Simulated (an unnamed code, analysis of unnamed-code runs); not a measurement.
## monolayer As2S3 with V_S (site 1)

We look for the structure, spin, formation energy and gap states of neutral V_S (site 1) in monolayer As2S3. Model: a cell of 30 host atoms with 1 S taken out.

Calculated with the unnamed code; plane-wave PAW DFT, PBE; supercells relaxed in a periodic cell with vacuum, the primitive cell and the final single points with the Coulomb interaction cut along the normal.

Report form: the programs' logs are mostly left out.

### 1. Starting point

The cell holds 29 atoms: 12 As and 17 S. Cell: a = 13.913 Å, b = 11.331 Å, c = 32.000 Å, α = 90.0°, β = 90.0°, γ = 90.0°. It derives from As2S3 (As2S3 monolayer (from P2_1/c)), repeated 3×1×1. Vacuum lies along c. Nearest the centre at fractional (0.553, 0.424, 0.460): As12 at 2.28 Å, As23 at 2.29 Å, S15 at 3.35 Å, As14 at 3.48 Å, S18 at 3.55 Å, S27 at 3.55 Å, S16 at 3.57 Å, S24 at 3.73 Å.

Structure file:

```xyz
29
Lattice="13.9124 0.0638 0.0000 -0.0512 11.3304 0.0000 0.0000 0.0000 32.0000" Properties=species:S:1:pos:R:3
As   -0.0037   -0.0689   15.2827
As    2.2894    5.6069   16.7173
As    2.2744    8.9187   16.7177
As   -0.0187    3.2428   15.2823
S     0.9909    7.2570   15.7745
S     3.3353    1.6025   16.2255
S     3.0086    9.7143   14.7107
S     0.7154    4.0384   17.2893
S     3.0306    4.8183   14.7102
S     0.6863   10.4729   17.2898
As    4.6338   -0.0476   15.2827
As    6.9269    5.6282   16.7173
As    6.9119    8.9399   16.7177
As    4.6187    3.2641   15.2823
S     5.6284    7.2783   15.7745
S     7.9727    1.6237   16.2255
S     7.6460    9.7355   14.7107
S     5.3529    4.0597   17.2893
S     5.3238   10.4941   17.2898
As    9.2712   -0.0264   15.2827
As   11.5643    5.6495   16.7173
As   11.5493    8.9612   16.7177
As    9.2562    3.2854   15.2823
S    10.2658    7.2996   15.7745
S    12.6102    1.6450   16.2255
S    12.2835    9.7568   14.7107
S     9.9904    4.0810   17.2893
S    12.3056    4.8608   14.7102
S     9.9612   10.5154   17.2898
```

The cell's shortest repeat is 11.3 Å.

### 2. The perfect sheet

One layer is cut from the bulk crystal and relaxed, atoms and in-plane cell, with the Coulomb interaction cut along the normal so that the layer doesn't feel its images.

Contents of cell/input.yaml:

```yaml
crystal:
  lattice:
    - [4.471791, 0.0, 0.0]
    - [-0.101632, 11.389302, 0.0]
    - [0.0, 0.0, 26.78282]
  atoms:
    - { symbol: As, position: [0.0, 0.0, 0.4737383] }
    - { symbol: As, position: [0.5, 0.5, 0.5262617] }
    - { symbol: As, position: [0.5010584, 0.7832513, 0.5214901] }
    - { symbol: As, position: [0.0010584, 0.2832513, 0.4785099] }
    - { symbol: S, position: [0.2196924, 0.6374432, 0.4856708] }
    - { symbol: S, position: [0.7196924, 0.1374432, 0.5143292] }
    - { symbol: S, position: [0.6575648, 0.8628395, 0.4480484] }
    - { symbol: S, position: [0.1575648, 0.3628395, 0.5519516] }
    - { symbol: S, position: [0.6570854, 0.4168133, 0.4546358] }
    - { symbol: S, position: [0.1570854, 0.9168133, 0.5453642] }
  periodic: [true, true, false]
basis:
  ecutwfc: 420
  xc_grid: 2
hamiltonian:
  xc: pbe
kpoints:
  mp_grid: { grid: [8, 3, 1] }
scf:
  occupations: { method: fermi_dirac, width: 0.02 }
  max_iter: 100
relax:
  f_tol: 0.005
  max_steps: 60
  cell: {}
output:
  forces: true
checkpoint:
  write: "../cell.run"
  compress: false
  write_wavefunctions: false
  write_every: 100000
```

Launch:

```bash
$ dft run input.yaml --threads 4 --pin off --max-ram 10362MiB --backend cpu --events-out ev --progress --plain --runs-dir out
```

Elapsed: 4.9 min, on 4 threads of Arm Neoverse V1, shared host; peak memory 2.4 GiB.

The in-plane vectors went from 4.472 and 11.390 Å, as in the bulk, to 4.638 and 11.331 Å; the layer is 2.58 Å thick between its outer atoms.

### 3. Does the sheet stay flat and symmetric?

The defect-free supercell is relaxed from atoms displaced by 0.08 Å at random. A buckling or a charge-density wave of the sheet itself would otherwise be counted to the defect.

Contents of pristine.relax/input.yaml:

```yaml
crystal:
  lattice:
    - [13.9123913911, 0.0638128781, 0.0]
    - [-0.051221835, 11.3304126815, 0.0]
    - [0.0, 0.0, 15.0]
  atoms:
    - { symbol: As, position: [-0.0002888679, -0.0060803163, 0.4521770975] }
    - { symbol: As, position: [0.1663777988, 0.4939196837, 0.5478229025] }
    - { symbol: As, position: [0.1663738278, 0.7862072234, 0.5478458125] }
    - { symbol: As, position: [-0.0002928389, 0.2862072234, 0.4521541875] }
[... 20 atom lines left out ...]
    - { symbol: S, position: [0.7402484753, 0.6400781729, 0.4849656335] }
    - { symbol: S, position: [0.906915142, 0.1400781729, 0.5150343665] }
    - { symbol: S, position: [0.8860690644, 0.8561252552, 0.41404663] }
    - { symbol: S, position: [0.7194023977, 0.3561252552, 0.58595337] }
    - { symbol: S, position: [0.8860645004, 0.4240169647, 0.4140148127] }
    - { symbol: S, position: [0.7193978338, 0.9240169647, 0.5859851873] }
basis:
  ecutwfc: 420
  xc_grid: 2
hamiltonian:
  xc: pbe
kpoints:
  mp_grid: { grid: [2, 2, 1] }
scf:
  occupations: { method: fermi_dirac, width: 0.01 }
  max_iter: 100
output:
  forces: true
relax:
  f_tol: 0.015
  max_steps: 100
  random_displacement: { amplitude: 0.08, seed: 5630 }
```

The job ended after 2.1 min (4 threads; peak memory 7 GiB; 8.4 min of CPU time).

At a 2×2×1 Γ-centred mesh the symmetric supercell lies within 1 meV an atom of the primitive cell's dense mesh.

It returns to the energy of the symmetric cell, so the symmetric sheet is kept as the host.

### 4. Band edges against the vacuum level

With the interaction cut along the normal, the potential far from the sheet is the zero of energy, so band edges and defect states of different cells share one scale, as long as a cell has no dipole along the normal.

Contents of host/input.yaml:

```yaml
crystal:
  lattice:
    - [4.637463797, 0.0212709594, 0.0]
    - [-0.051221835, 11.3304126815, 0.0]
    - [0.0, 0.0, 32.0]
  atoms:
    - { symbol: As, position: [-0.0008666037, -0.0060803163, 0.4775830144] }
    - { symbol: As, position: [0.4991333963, 0.4939196837, 0.5224169856] }
    - { symbol: As, position: [0.4991214834, 0.7862072234, 0.5224277246] }
    - { symbol: As, position: [-0.0008785166, 0.2862072234, 0.4775722754] }
    - { symbol: S, position: [0.2207454259, 0.6400781729, 0.4929526407] }
    - { symbol: S, position: [0.7207454259, 0.1400781729, 0.5070473593] }
    - { symbol: S, position: [0.6582071932, 0.8561252552, 0.4597093578] }
    - { symbol: S, position: [0.1582071932, 0.3561252552, 0.5402906422] }
    - { symbol: S, position: [0.6581935013, 0.4240169647, 0.4596944435] }
    - { symbol: S, position: [0.1581935013, 0.9240169647, 0.5403055565] }
  periodic: [true, true, false]
basis:
  ecutwfc: 420
  xc_grid: 2
hamiltonian:
  xc: pbe
kpoints:
  mp_grid: { grid: [6, 2, 1] }
  band_path: { path: [VBM, CBM], npoints: 1 }
scf:
  occupations: { method: fixed }
  max_iter: 100
output:
  forces: true
  eigenvalues: true
  write_potential: true
  volumetric_format: npy
```

Wall time 3.7 min (4 threads); peak memory 3 GiB; 15 min of CPU time.

The band edges were searched for over the zone, on the density of this mesh. The valence top lies 6.01 eV and the conduction bottom 3.71 eV below the vacuum level: a gap of 2.30 eV.

### 5. Relaxing the neutral defect

Atoms start from random displacements, so no symmetry is imposed. The relaxation runs in a plain periodic cell, 17 Å high against 32 Å with the cut-off, with 14 Å between the perfect sheet and its image; that is cheaper, but a defect with a dipole feels the field of its images there. Several total moments are run in turn (0 without spin polarisation, the others held), because an open shell can settle in more than one spin state.

Contents of q0.relax/input.yaml:

```yaml
crystal:
  lattice:
    - [13.91239139, 0.06381288, 0.0]
    - [-0.05122183, 11.33041268, 0.0]
    - [0.0, 0.0, 17.0]
  atoms:
    - { symbol: As, position: [-0.00028887, -0.00608032, 0.45780332] }
    - { symbol: As, position: [0.1663778, 0.49391968, 0.54219668] }
    - { symbol: As, position: [0.16637383, 0.78620722, 0.54221689] }
    - { symbol: As, position: [-0.00029284, 0.28620722, 0.45778311] }
    - { symbol: S, position: [0.07358181, 0.64007817, 0.48673438] }
    - { symbol: S, position: [0.24024848, 0.14007817, 0.51326562] }
    - { symbol: S, position: [0.2194024, 0.85612526, 0.42415879] }
    - { symbol: S, position: [0.05273573, 0.35612526, 0.57584121] }
[... 17 atom lines left out ...]
    - { symbol: S, position: [0.88606906, 0.85612526, 0.42415879] }
    - { symbol: S, position: [0.7194024, 0.35612526, 0.57584121] }
    - { symbol: S, position: [0.8860645, 0.42401696, 0.42413072] }
    - { symbol: S, position: [0.71939783, 0.92401696, 0.57586928] }
basis:
  ecutwfc: 420
  xc_grid: 2
hamiltonian:
  xc: pbe
kpoints:
  mp_grid: { grid: [2, 2, 1] }
scf:
  occupations: { method: fixed }
  max_iter: 100
output:
  forces: true
relax:
  f_tol: 0.03
  max_steps: 80
  random_displacement: { amplitude: 0.08, seed: 5580 }
```

The job ended after 5.4 min (4 threads; peak memory 7.6 GiB).

In the next tables energies count from the displaced start, and moves from the positions in the input.

The steps of the relaxation:

```csv
step,energy less that of the first step (eV),largest force component (eV/Å)
1,0.0000,1.4043
2,-1.0184,0.6430
3,-1.3629,0.4050
4,-1.5236,0.2826
5,-1.6211,0.4223
6,-1.6787,0.3028
7,-1.7108,0.1030
8,-1.7232,0.1600
9,-1.7333,0.0753
10,-1.7285,0.1436
11,-1.7368,0.0310
12,-1.7377,0.0168
```

Relaxation step 10 was tried and not accepted.

The atoms that moved most (Å, from the sites as typed, ahead of the random displacement, the mean shift of all atoms taken out):

```csv
atom,dx,dy,dz,length
As23,-0.603,0.498,0.490,0.922
S15,0.708,-0.346,-0.291,0.840
As12,0.130,-0.218,0.347,0.430
S16,-0.165,0.166,0.318,0.395
S19,0.033,-0.373,-0.105,0.389
As20,-0.046,0.302,0.147,0.340
As13,0.258,-0.137,-0.130,0.320
S27,0.133,0.075,0.202,0.253
```

The relaxed structure:

```xyz
29
Lattice="13.9124 0.0638 0.0000 -0.0512 11.3304 0.0000 0.0000 0.0000 17.0000" Properties=species:S:1:pos:R:3
As   -0.1000   -0.0530    7.6820
As    2.2464    5.5994    9.1061
As    2.2304    8.8686    9.0259
As   -0.1167    3.2786    7.7130
S     0.9805    7.2027    8.0444
S     3.4456    1.4698    8.7560
S     3.0167    9.7169    7.0693
S     0.6590    4.0598    9.7102
S     3.0834    4.6697    7.1990
S     0.6432   10.4137    9.6390
As    4.7235   -0.1796    7.7677
As    7.0522    5.4138    9.5724
As    7.1647    8.8069    9.0959
As    4.7013    3.2081    7.9331
S     6.3314    6.9364    7.9921
S     7.8029    1.7941    9.0519
S     7.7984    9.9067    7.1905
S     5.2275    4.1160    9.9637
S     5.3515   10.1249    9.6932
As    9.2201    0.2800    7.9385
As   11.5865    5.7256    9.2184
As   11.4616    9.0627    9.1878
As    8.6487    3.7873    8.2803
S    10.1910    7.3385    8.3120
S    12.5708    1.6566    8.6891
S    12.1031    9.8381    7.1505
S    10.1187    4.1600    9.9996
S    12.1676    4.8684    7.1867
S     9.9277   10.6519    9.8642
```

Neighbours of the ideal centre at the end:

```csv
atom,distance (Å)
As23,1.793
As12,2.508
S15,2.607
As14,3.462
S16,3.562
S24,3.718
S18,3.750
S27,3.775
```

Among the atoms that came to bonding distance: As12–As23 2.62 Å (from 3.60).

All neutral relaxations:

```csv
moment (μB),filling,outcome,structures computed,largest displacement from the input (Å),added thickness (Å),time
0,fixed,converged,12,0.92,0.35,5.4 min
2,smeared,converged,7,0.61,0.31,9 min
```

With the common shift of the atoms taken out, the largest displacement is 0.92 Å, and the sheet with its defect is 0.35 Å thicker than the perfect one.

### 6. Energies and states on the vacuum scale

Single points with the cut-off give energies without the images along the normal, and levels against the vacuum; the images in the plane remain.

The cell differs from the one that the last finished run ended in (c 17.000 → 32.000 Å).

Contents of q0.point.pbe/input.yaml:

```yaml
crystal:
  lattice:
    - [13.91239139, 0.06381288, 0.0]
    - [-0.05122183, 11.33041268, 0.0]
    - [0.0, 0.0, 32.0]
  atoms:
    - { symbol: As, position: [-0.007204, -0.00463972, 0.47443618] }
    - { symbol: As, position: [0.16328312, 0.49327561, 0.51894079] }
[... 9 atom lines left out ...]
    - { symbol: As, position: [0.50864658, 0.47494721, 0.53351362] }
[... 1 atom line left out ...]
    - { symbol: As, position: [0.33895964, 0.28123184, 0.48228401] }
    - { symbol: S, position: [0.45733806, 0.60962172, 0.4841266] }
    - { symbol: S, position: [0.56143285, 0.15518558, 0.51724619] }
[... 6 atom lines left out ...]
    - { symbol: As, position: [0.62287469, 0.33075216, 0.49313365] }
    - { symbol: S, position: [0.73487968, 0.64353902, 0.49412583] }
[... 4 atom lines left out ...]
    - { symbol: S, position: [0.71703145, 0.93607389, 0.54263071] }
  periodic: [true, true, false]
basis:
  ecutwfc: 420
  xc_grid: 2
hamiltonian:
  xc: pbe
kpoints:
  mp_grid: { grid: [2, 2, 1] }
scf:
  occupations: { method: fixed }
  max_iter: 100
output:
  forces: true
  eigenvalues: true
  eigenstates: { localisation: true }
  populations: true
checkpoint:
  write: "../q0.point.pbe.run"
  compress: false
  write_wavefunctions: false
  write_every: 100000
```

The job ended after 2 min (4 threads; peak memory 6.8 GiB).

With the cut-off the largest force on the relaxed structure is 0.019 eV/Å, so the structure stays at rest.

States next to the filling edge at the first k-point, on the run's own zero (eigenstates.tsv). The participation number counts the atoms that a state is spread over, of 29; bands count from 0.

```csv
spin,band,energy (eV),occupation,participation,largest share on,share
both,135,-6.363,2.00,13.0,S6,0.15
both,136,-6.292,2.00,12.8,S5,0.19
both,137,-6.271,2.00,12.1,S18,0.16
both,138,-6.125,2.00,16.0,S6,0.14
both,139,-6.088,2.00,17.7,S28,0.12
both,140,-5.954,2.00,11.4,S27,0.15
both,141,-3.857,0.00,16.3,As12,0.11
both,142,-3.584,0.00,21.1,As21,0.09
both,143,-3.409,0.00,14.4,As1,0.13
both,144,-3.388,0.00,23.6,As13,0.07
both,145,-3.311,0.00,15.1,As14,0.11
```

Under PBE at the first k-point of a 2×2×1 Γ-centred mesh, the highest filled state is spread over 11 of 29 atoms, and the lowest empty one, 2.10 eV above it, is spread over 16 of 29 atoms.

Löwdin populations of the atoms near the centre, and their excess over far atoms of the same element, which can also hold differences between inequivalent host sites (the log counts sites from 0):

```csv
atom,distance from the centre (Å),electrons,excess
As23,1.79,14.692,0.150
As12,2.51,14.684,0.142
S15,2.61,6.217,0.016
As14,3.46,14.567,0.026
S16,3.56,6.198,-0.003
S24,3.72,6.221,0.021
S18,3.75,6.181,-0.020
S27,3.77,6.191,-0.010
```

Formation energy from total energies, with S (S12 rings, Pnnm; not the stable S8 form) as references:

```csv
total moment (μB),formation energy (eV)
0,0.62
2,1.78
```

At the limits that the elements set: 0.38 eV (As-rich) and 0.62 eV (S-rich); other compounds of these elements are not counted.

### 7. Outcome

```json
{"valence top of the perfect sheet below vacuum": "6.01 eV", "gap of the perfect sheet (PBE)": "2.30 eV", "largest displacement, common shift taken out": "0.92 Å", "atoms nearest to the centre": "As 1.79, As 2.51, S 2.61, As 3.46, S 3.56, S 3.72, S 3.75, S 3.77 Å", "formation energy, elements as references (PBE)": "0.62 eV", "moment of the lowest state among those obtained": "0 μB", "levels over 0.1 eV inside the gap, on about a quarter of the atoms or fewer": "0", "further levels over 0.1 eV inside the gap, spread wider": "1"}
```

What this shows: Under PBE the neutral defect costs 0.62 eV against the perfect sheet and the elements' reference phases, lowest with the moment held at 0 μB; the state with 2 μB lies 1.16 eV higher. The two ended in unlike structures (atoms up to 1.1 Å apart), and neither moment was tried on the other's structure, so this difference is not that of the spin alone. At the first k-point no level inside the gap and clear of its edges is confined to about a quarter of the atoms or fewer. 1 more level lies inside the gap, spread over more atoms. Limits: the images lie 11.3 Å apart in the plane; semilocal functionals make the gap too small and spread bound carriers; Kohn–Sham levels are not transition levels, and excitons, strong in sheets, are left out; a free-standing sheet, no substrate.

[Logs are printed without paths, hosts, clocks, repeated set-up lines and the standing remarks that a program may print on its own settings, such as how far it seeks lower states.]

[Hosts, paths, dates, database ids (printed as entryN), source tags and the programs' standing remarks are cut or masked in the printed files.]

[Maps of the electrostatic potential energy from the unnamed code leave out the sawtooth potential of an applied field or a dipole correction, so their vacuum need not be flat.]
